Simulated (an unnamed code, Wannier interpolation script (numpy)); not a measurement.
# Strain and the Hall conductivities of SrCd

Aim: follow the Hall conductivities of SrCd as the cell is strained.

Main program and level: unnamed code; PBE, plane waves, spinors with spin–orbit coupling; Wannier interpolation.

## (1) The starting structure

The structure is cubic, space group Pm-3m (No. 221). Conventional cell: a = 4.003 Å, b = 4.003 Å, c = 4.003 Å, α = 90.00°, β = 90.00°, γ = 90.00°. Nearest to Sr lie 8 Cd at 3.47 Å. Nearest to Cd lie 8 Sr at 3.47 Å. Farther neighbours are not listed.

The cell is taken from the Crystallography Open Database. 

## (2) SCF on spinors, the unnamed code

A spin Hall current needs spin–orbit coupling here, so the states are spinors from the start. The run fixes the density and the energy scale for the windows of the Wannier step. A path through the zone is solved too, as a test for the model.

input.yaml

```yaml
crystal:
  lattice:
    - [4.003, 0.0, 0.0]
    - [0.0, 4.003, 0.0]
    - [0.0, 0.0, 4.003]
  atoms:
    - { symbol: Sr, position: [0.5, 0.5, 0.5] }
    - { symbol: Cd, position: [0.0, 0.0, 0.0] }
kpoints:
  mp_grid: { grid: [5, 5, 5] }
  band_path:
    path:
      - [0.0, 0.0, 0.0]
      - [0.0, 0.5, 0.0]
      - [0.5, 0.5, 0.0]
      - [0.0, 0.0, 0.0]
      - [0.5, 0.5, 0.5]
      - [0.0, 0.5, 0.0]
    npoints: 15
scf:
  occupations: { method: fermi_dirac, width: 0.05 }
  n_extra_bands: 24
  max_iter: 120
hamiltonian:
  xc: pbe
magnetization:
  noncollinear: true
  spin_orbit: true
output:
  write_bands: true
  eigenvalues: true
checkpoint:
  write: ck
```

On the command line:

```bash
$ dft run input.yaml --threads 2 --pin off --max-ram 5120MiB --backend cpu --events-out ev --progress --plain --runs-dir out
```

Numbers of over 12 decimals in the logs are rounded to 6 here.

What it wrote:

```text
scf.n_extra_bands = 24 over 30 filled bands (N_el = 30.0): the run solves 54 bands
Engine: dft, aarch64-unknown-linux-gnu
Pseudopotentials: kind: paw_fr
Pseudopotential: Sr, paw_fr, valence charge 10, recommended cutoff 420 eV (normal), Sr.paw#standard-fr
Pseudopotential: Cd, paw_fr, valence charge 20, recommended cutoff 420 eV (normal), Cd.paw#standard-fr
Functional definition: PBE
[...]
k-point 0: bands = [... 26 lower, 3.4338, 3.4338, 10.5870, 10.5870, 10.5870, 10.5870, 12.9323, 12.9323, ... 20 higher]
  k-point 1: bands = [... 26 lower, 3.8942, 3.8942, 9.6732, 9.6732, 10.7071, 10.7071, 12.2452, 12.2452, ... 20 higher]
  k-point 2: bands = [... 26 lower, 5.1361, 5.1361, 7.4803, 7.4803, 10.9348, 10.9348, 11.5246, 11.5246, ... 20 higher]
  k-point 9: bands = [... 26 lower, 7.0077, 7.0077, 8.6545, 8.6545, 8.7775, 8.7775, 10.2887, 10.2887, ... 20 higher]
[key lines of the parts left out:]
SCF converged after 7 iterations
Magnetization: |M| = 0.0000 μB,  M = (+0.0000, +0.0000, +0.0000) μB
Free energy (F): -11802.679244 eV
Fermi energy:    9.152598 eV
```

The job ended after 20 s (2 threads of Arm Neoverse V2, shared host; peak memory 0.52 GiB).

This step gave:

```yaml
fermi_energy: 9.153 eV
```

The run, held to time reversal, converged; its Fermi energy lies at 9.15 eV on this program's zero.

## (3) Wannier functions

The dense sums are done on a tight-binding model made from this coarse mesh. The frozen window covers the Fermi energy, where the model has to be best; the outer window reaches high to give the trial orbitals states to project on.

Trial orbitals: Sr 5s, Sr 5p, Sr 4d, Cd 5s, Cd 5p and Cd 4d (36 spinor functions). The windows are counted from the Fermi energy of the run before: outer to 24.6 eV above it, frozen to 3.0 eV.

input.yaml, the sections that differ from step 2:

```yaml
kpoints:
  mp_grid: { grid: [5, 5, 5] }
checkpoint:
  read: ck
output:
  wannier:
    kmesh: [4, 4, 4]
    projections:
      - { species: Sr, l: s, shell: 5 }
      - { species: Sr, l: p, shell: 5 }
      - { species: Sr, l: d, shell: 4 }
      - { species: Cd, l: s, shell: 5 }
      - { species: Cd, l: p, shell: 5 }
      - { species: Cd, l: d, shell: 4 }
    seedname: w
    disentanglement: { window: [0.1, 33.8], frozen_window: [0.1, 12.15] }
# crystal, scf, hamiltonian, magnetization: as in step 2
```

What it wrote:

```text
Sr: the file doesn't list 4d, so it is added from the neutral free atom; the dataset's partial waves leave at most 4.5e-5 of an orbital's norm unspanned inside its sphere
Sr: the file doesn't list 5p, so it is added from the neutral free atom; the dataset's partial waves leave at most 1.3e-4 of an orbital's norm unspanned inside its sphere
[...]
k-point 0: bands = [... 26 lower, 3.4338, 3.4338, 10.5869, 10.5869, 10.5869, 10.5869, 12.9324, 12.9324, ... 20 higher]
  k-point 1: bands = [... 26 lower, 3.8943, 3.8943, 9.6732, 9.6732, 10.7070, 10.7070, 12.2452, 12.2452, ... 20 higher]
  k-point 2: bands = [... 26 lower, 5.1361, 5.1361, 7.4803, 7.4803, 10.9348, 10.9348, 11.5245, 11.5245, ... 20 higher]
  k-point 9: bands = [... 26 lower, 7.0077, 7.0077, 8.6545, 8.6545, 8.7775, 8.7775, 10.2887, 10.2887, ... 20 higher]
[key lines of the parts left out:]
SCF converged after 3 iterations
Magnetization: |M| = 0.0000 μB,  M = (+0.0000, +0.0000, +0.0000) μB
Free energy (F): -11802.679244 eV
Fermi energy:    9.152599 eV
```

Elapsed: 42 s, on 2 threads; peak memory 0.81 GiB.

The run warns that some states missed the solver's threshold; the test on the path below shows whether that reached the model.

The run wrote the overlaps, projections and energies for the next step.

## (4) Interpolation on dense meshes

Now the model is summed over the zone. Several meshes show the convergence; the finer ones use the symmetry of the state to skip equivalent points.

A script picks the subspace from the projections, lowers the spread by a short descent, and takes spin and orbital operators from the orthonormalised projections. Pairs of states closer than 0.02 eV are damped in the spin and orbital sums (the key broadening serves the optics alone). Meshes are rounded to multiples of the Wannier mesh, and the results are averaged over the point group, which imposes its zeros and equalities. The tops of the windows are set anew from the energies on the Wannier mesh. The key l_leaves_out drops the listed p shells from the orbital operator. 

berry.in

```
seed = w
model = projections
fermi_energy = 9.15260
temperature = 100
threads = 2
electrons = 14
meshes = 20 20 20  40 40 40  64 64 64
reduce_mesh = true
outer_window = 0.1 33.67
frozen_window = 0.1 12.15
subspace_iterations = 15
spread_steps = 150
start = atomic
l_leaves_out = 2 5  # p shells of the metals
broadening = 0.05
bands_file = bands.tsv
path = 0 0 0  0 0.5 0  0.5 0.5 0  0 0 0  0.5 0.5 0.5  0 0.5 0
check_window = 1.5
```

On the command line:

```bash
$ python berry.py berry.in
```

What it wrote:

```text
Wannier interpolation of Berry-phase quantities

 bands 86, functions 36, k-points 64 (4 4 4), neighbours 6
 states in the outer window: 64 to 66; frozen: 16 to 20
 subspace: Omega_I = 42.5458 A^2 after 15 iterations; least singular value of the projections 9.02e-02; spread descent 40 steps; share on the trial orbitals 0.9913
 total spread 69.4285 A^2
   n      centre (A)                     spread (A^2)
   1    2.0015    2.0015    2.0015     2.6429
   2    2.0015    2.0015    2.0015     2.6429
   3    2.0015    2.0015    2.0015     3.3760
   4    2.0015    2.0015    2.0015     3.3760
   5    2.0015    2.0015    2.0015     3.3764
   6    2.0015    2.0015    2.0015     3.3764
[...]
sums are averaged over 96 operations of the point group (48 with time reversal)
 Fermi level of the model for 14 electrons at 100 K: 9.2212 eV (+69 meV from the typed one)

 bands on the path within 1.5 eV of the Fermi level: miss against the run's own, r.m.s. 23.8 meV, largest 60 meV (548 levels)
 model ready after 8 s

 anomalous Hall conductivity at the Fermi level (S/cm)
   mesh            T = 0: yz          zx          xy    |  T: yz          zx          xy       seconds   points summed
   20   20   20          0.0         0.0         0.0  |         0.0         0.0         0.0      10.0      8000
   40   40   40          0.0         0.0         0.0  |         0.0         0.0         0.0       4.6      3584
   64   64   64          0.0         0.0         0.0  |         0.0         0.0         0.0      14.2     10560
 mesh 20 20 20: spin Hall z:xy x:yz y:zx      58.2      58.2      58.2; orbital    1673.5    1673.5    1673.5; Nernst   0.000   0.000   0.000
 mesh 40 40 40: spin Hall z:xy x:yz y:zx      76.6      76.6      76.6; orbital    1699.7    1699.7    1699.7; Nernst   0.000   0.000   0.000
 mesh 64 64 64: spin Hall z:xy x:yz y:zx      66.5      66.5      66.5; orbital    1685.2    1685.2    1685.2; Nernst   0.000   0.000   0.000
 largest part removed by the averaging on the shifted mesh 20 20 20 (noise of model and mesh): ahc 0, shc 20, ohc 34

 at the Fermi level, T = 100 K: states below 13.996, density of states 1.447 /eV a cell
[...]
plasma energies xx yy zz (eV):    4.787    4.787    4.787
[...]
spin Hall conductivity ((hbar/e) S/cm); rows current, columns field
   x         0.0        0.0        0.0
             0.0        0.0       66.5
             0.0      -66.5        0.0
   y         0.0        0.0      -66.5
             0.0        0.0        0.0
            66.5        0.0        0.0
   z         0.0       66.5        0.0
           -66.5        0.0        0.0
             0.0        0.0        0.0
 orbital (atom-centred) Hall conductivity ((hbar/e) S/cm); rows current, columns field
   x         0.0        0.0        0.0
             0.0        0.0     1685.2
             0.0    -1685.2        0.0
   y         0.0        0.0    -1685.2
             0.0        0.0        0.0
          1685.2        0.0        0.0
   z         0.0     1685.2        0.0
         -1685.2        0.0        0.0
             0.0        0.0        0.0
[...]
done after 37 s
```

Run time: 37 s. Hardware: 2 threads; peak memory 0.32 GiB; 67 s of CPU time.

Counting electrons on the dense mesh moves the Fermi energy by +69 meV from the typed one; the mesh and smearing of the self-consistent run and the miss of the model all enter. All sums of the script use the moved value.

The model follows the run's bands within 1.5 eV of the Fermi energy to 24 meV r.m.s. and 60 meV at worst, inside the 50 and 400 meV that were set as limits.

On the meshes from coarse to fine the spin Hall component z:xy at 100 K reads 58, 77 and 66 (hbar/e) S/cm. The last step changes it by about 15 %, so the sum is not converged.

T = 100 K, mesh [64, 64, 64]. Spin Hall conductivity, z:xy = x:yz = y:zx against shift of the Fermi energy, zero at the neutral filling:

| shift of the Fermi energy (eV) | spin Hall conductivity, z:xy = x:yz = y:zx ((hbar/e) S/cm) |
| --- | --- |
| -1.50 | 10.3 |
| -1.40 | 11.3 |
| -1.35 | 11.9 |
| -1.25 | 13.2 |
| -1.20 | 14.2 |
| -1.10 | 16.7 |
| -1.00 | 20.7 |
| -0.95 | 25.8 |
| -0.85 | 33.1 |
| -0.75 | 73.2 |
| -0.70 | 52.5 |
| -0.60 | -13.5 |
| -0.55 | -15.1 |
| -0.45 | -9.4 |
| -0.35 | -0.9 |
| -0.30 | 2.3 |
| -0.20 | 6.1 |
| -0.10 | -1.7 |
| -0.05 | 1.8 |
| 0.00 | 66.5 |
| 0.05 | 141 |
| 0.10 | 149 |
| 0.20 | 153 |
| 0.30 | 153 |
| 0.35 | 160 |
| 0.45 | 163 |
| 0.55 | 168 |
| 0.60 | 165 |
| 0.70 | 172 |
| 0.75 | 180 |
| 0.85 | 162 |
| 0.95 | 109 |
| 1.00 | 64.9 |
| 1.10 | -20.7 |
| 1.20 | -71.9 |
| 1.25 | -86.4 |
| 1.35 | -62.9 |
| 1.40 | -28.1 |
| 1.50 | -16 |

## (5) SCF on spinors, the unnamed code

The cell is changed (volume strain -0.030, counted from the unstrained cell), and the chain is run anew.

The cell differs from the one that the last finished run ended in (a 4.003 → 3.963 Å, b 4.003 → 3.963 Å, c 4.003 → 3.963 Å).

input.yaml, the sections that differ from step 3:

```yaml
crystal:
  lattice:
    - [3.96256289, 0.0, 0.0]
    - [0.0, 3.96256289, 0.0]
    - [0.0, 0.0, 3.96256289]
  atoms:
    - { symbol: Sr, position: [0.5, 0.5, 0.5] }
    - { symbol: Cd, position: [0.0, 0.0, 0.0] }
kpoints:
  mp_grid: { grid: [5, 5, 5] }
  band_path:
    path:
      - [0.0, 0.0, 0.0]
      - [0.0, 0.5, 0.0]
      - [0.5, 0.5, 0.0]
      - [0.0, 0.0, 0.0]
      - [0.5, 0.5, 0.5]
      - [0.0, 0.5, 0.0]
    npoints: 15
output:
  write_bands: true
  eigenvalues: true
checkpoint:
  write: ck
# scf, hamiltonian, magnetization: as in step 3
```

On the command line:

```bash
$ dft run input.yaml --threads 2 --pin off --max-ram 5120MiB --backend cpu --events-out ev --progress --plain --runs-dir out
```

What it wrote:

```text
[...]
Crystal: 2 atoms, lattice volume = 62.220 Å³
Basis set: ecut = 420 eV, 1213 PW (Γ)
Bands: 54, of which v1, the nominal top of the filled ones, is band 30 counted from 1 (29 counted from 0)
Symmetry: 48 space group operations + 48 with time reversal
[...]
k-points: 10 of 125
Projection manifold: j_resolved (fully-relativistic pseudo-atomic orbitals)
[...]
k-point 0: bands = [... 26 lower, 3.6959, 3.6959, 10.9410, 10.9410, 10.9410, 10.9410, 13.3870, 13.3870, ... 20 higher]
  k-point 1: bands = [... 26 lower, 4.1722, 4.1722, 10.0455, 10.0455, 11.0596, 11.0596, 12.6585, 12.6585, ... 20 higher]
  k-point 2: bands = [... 26 lower, 5.4562, 5.4562, 7.8206, 7.8206, 11.2841, 11.2841, 11.9048, 11.9048, ... 20 higher]
  k-point 9: bands = [... 26 lower, 7.3389, 7.3389, 8.9621, 8.9621, 9.0884, 9.0884, 10.7083, 10.7083, ... 20 higher]
[key lines of the parts left out:]
SCF converged after 7 iterations
Magnetization: |M| = 0.0000 μB,  M = (+0.0000, +0.0000, +0.0000) μB
Free energy (F): -11802.661330 eV
Fermi energy:    9.503329 eV
```

Elapsed: 20 s, on 2 threads; peak memory 0.51 GiB; 40 s of CPU time.

This step gave:

```yaml
fermi_energy: 9.503 eV
```

The run, held to time reversal, converged; its Fermi energy lies at 9.50 eV on this program's zero.

## (6) The Wannier set

The Wannier step is made anew for this run.

Trial orbitals: Sr 5s, Sr 5p, Sr 4d, Cd 5s, Cd 5p and Cd 4d (36 spinor functions). The windows are counted from the Fermi energy of the run before: outer to 25.1 eV above it, frozen to 3.0 eV.

input.yaml, the sections that differ from step 5:

```yaml
kpoints:
  mp_grid: { grid: [5, 5, 5] }
checkpoint:
  read: ck
output:
  wannier:
    kmesh: [4, 4, 4]
    projections:
      - { species: Sr, l: s, shell: 5 }
      - { species: Sr, l: p, shell: 5 }
      - { species: Sr, l: d, shell: 4 }
      - { species: Cd, l: s, shell: 5 }
      - { species: Cd, l: p, shell: 5 }
      - { species: Cd, l: d, shell: 4 }
    seedname: w
    disentanglement: { window: [0.42, 34.65], frozen_window: [0.42, 12.5] }
# crystal, scf, hamiltonian, magnetization: as in step 5
```

What it wrote:

```text
[...]
Crystal: 2 atoms, lattice volume = 62.220 Å³
Basis set: ecut = 420 eV, 1213 PW (Γ)
Bands: 54, of which v1, the nominal top of the filled ones, is band 30 counted from 1 (29 counted from 0)
Symmetry: 48 space group operations + 48 with time reversal
[...]
k-points: 10 of 125
Projection manifold: j_resolved (fully-relativistic pseudo-atomic orbitals)
[...]
k-point 0: bands = [... 26 lower, 3.6960, 3.6960, 10.9410, 10.9410, 10.9410, 10.9410, 13.3870, 13.3870, ... 20 higher]
  k-point 1: bands = [... 26 lower, 4.1722, 4.1722, 10.0455, 10.0455, 11.0595, 11.0595, 12.6584, 12.6584, ... 20 higher]
  k-point 2: bands = [... 26 lower, 5.4562, 5.4562, 7.8206, 7.8206, 11.2840, 11.2840, 11.9047, 11.9047, ... 20 higher]
  k-point 9: bands = [... 26 lower, 7.3389, 7.3389, 8.9621, 8.9621, 9.0884, 9.0884, 10.7084, 10.7084, ... 20 higher]
[key lines of the parts left out:]
SCF converged after 3 iterations
Magnetization: |M| = 0.0000 μB,  M = (+0.0000, +0.0000, +0.0000) μB
Free energy (F): -11802.661330 eV
Fermi energy:    9.503331 eV
```

Wall time 41 s (2 threads); peak memory 0.8 GiB; 79 s of CPU time.

The run warns that some states missed the solver's threshold; the test on the path below shows whether that reached the model.

The run wrote the overlaps, projections and energies for the next step.

## (7) Sums over the zone

The script again builds its own model from the overlaps and sums it.

berry.in

```
seed = w
model = projections
fermi_energy = 9.50333
temperature = 100
threads = 2
electrons = 14
meshes = 20 20 20  44 44 44  64 64 64
reduce_mesh = true
outer_window = 0.42 34.42
frozen_window = 0.42 12.50
subspace_iterations = 15
spread_steps = 150
start = atomic
broadening = 0.1
bands_file = bands.tsv
path = 0 0 0  0 0.5 0  0.5 0.5 0  0 0 0  0.5 0.5 0.5  0 0.5 0
check_window = 1.5
```

On the command line:

```bash
$ python berry.py berry.in
```

What it wrote:

```text
Wannier interpolation of Berry-phase quantities

 bands 86, functions 36, k-points 64 (4 4 4), neighbours 6
 states in the outer window: 64 to 66; frozen: 16 to 20
 subspace: Omega_I = 42.1628 A^2 after 15 iterations; least singular value of the projections 8.51e-02; spread descent 40 steps; share on the trial orbitals 0.9910
 total spread 68.6288 A^2
   n      centre (A)                     spread (A^2)
   1    1.9813    1.9813    1.9813     2.6089
   2    1.9813    1.9813    1.9813     2.6089
   3    1.9813    1.9813    1.9813     3.3311
   4    1.9813    1.9813    1.9813     3.3311
   5    1.9813    1.9813    1.9813     3.3315
   6    1.9813    1.9813    1.9813     3.3315
[...]
sums are averaged over 96 operations of the point group (48 with time reversal)
 Fermi level of the model for 14 electrons at 100 K: 9.5803 eV (+77 meV from the typed one)

 bands on the path within 1.5 eV of the Fermi level: miss against the run's own, r.m.s. 23.3 meV, largest 57 meV (540 levels)
 model ready after 10 s

 anomalous Hall conductivity at the Fermi level (S/cm)
   mesh            T = 0: yz          zx          xy    |  T: yz          zx          xy       seconds   points summed
   20   20   20          0.0         0.0         0.0  |         0.0         0.0         0.0      15.4      8000
   44   44   44          0.0         0.0         0.0  |         0.0         0.0         0.0       5.5      3584
   64   64   64          0.0         0.0         0.0  |         0.0         0.0         0.0      14.5     10560
 mesh 20 20 20: spin Hall z:xy x:yz y:zx      36.9      36.9      36.9; orbital    1728.5    1728.5    1728.5; Nernst   0.000   0.000   0.000
 mesh 44 44 44: spin Hall z:xy x:yz y:zx      38.7      38.7      38.7; orbital    1753.8    1753.8    1753.8; Nernst   0.000   0.000   0.000
 mesh 64 64 64: spin Hall z:xy x:yz y:zx      39.8      39.8      39.8; orbital    1741.9    1741.9    1741.9; Nernst   0.000   0.000   0.000
 largest part removed by the averaging on the shifted mesh 20 20 20 (noise of model and mesh): ahc 0, shc 35, ohc 21

 at the Fermi level, T = 100 K: states below 13.999, density of states 1.340 /eV a cell
[...]
plasma energies xx yy zz (eV):    4.896    4.896    4.896
[...]
spin Hall conductivity ((hbar/e) S/cm); rows current, columns field
   x         0.0        0.0        0.0
             0.0        0.0       39.8
             0.0      -39.8        0.0
   y         0.0        0.0      -39.8
             0.0        0.0        0.0
            39.8        0.0        0.0
   z         0.0       39.8        0.0
           -39.8        0.0        0.0
             0.0        0.0        0.0
 orbital (atom-centred) Hall conductivity ((hbar/e) S/cm); rows current, columns field
   x         0.0        0.0        0.0
             0.0        0.0     1741.9
             0.0    -1741.9        0.0
   y         0.0        0.0    -1741.9
             0.0        0.0        0.0
          1741.9        0.0        0.0
   z         0.0     1741.9        0.0
         -1741.9        0.0        0.0
             0.0        0.0        0.0
[...]
done after 46 s
```

The job ended after 46 s (2 threads; peak memory 0.34 GiB).

Counting electrons on the dense mesh moves the Fermi energy by +77 meV from the typed one; the mesh and smearing of the self-consistent run and the miss of the model all enter. All sums of the script use the moved value.

The model follows the run's bands within 1.5 eV of the Fermi energy to 23 meV r.m.s. and 57 meV at worst, inside the 50 and 400 meV that were set as limits.

On the meshes from coarse to fine the spin Hall component z:xy at 100 K reads 37, 39 and 40 (hbar/e) S/cm. The last step changes it by about 3 %, in the same direction as the step before and not much less, so it is still drifting.

[end of part 1 of 2]

[Logs and program files are shortened in this print: banners, set-up blocks, solver, clock and traceback lines can be left out without a mark of their own.]

[Logs are printed without paths, hosts, clocks, repeated set-up lines and the standing remarks that a program may print on its own settings, such as how far it seeks lower states.]

[Hosts, paths, dates, database ids (printed as entryN), source tags and the programs' standing remarks are cut or masked in the printed files.]

[Where a cell is said to come from a database of computed structures, the database is the Materials Project.]

[Lattice constants of own cells that a recipe calls measured were typed without a cited source.]
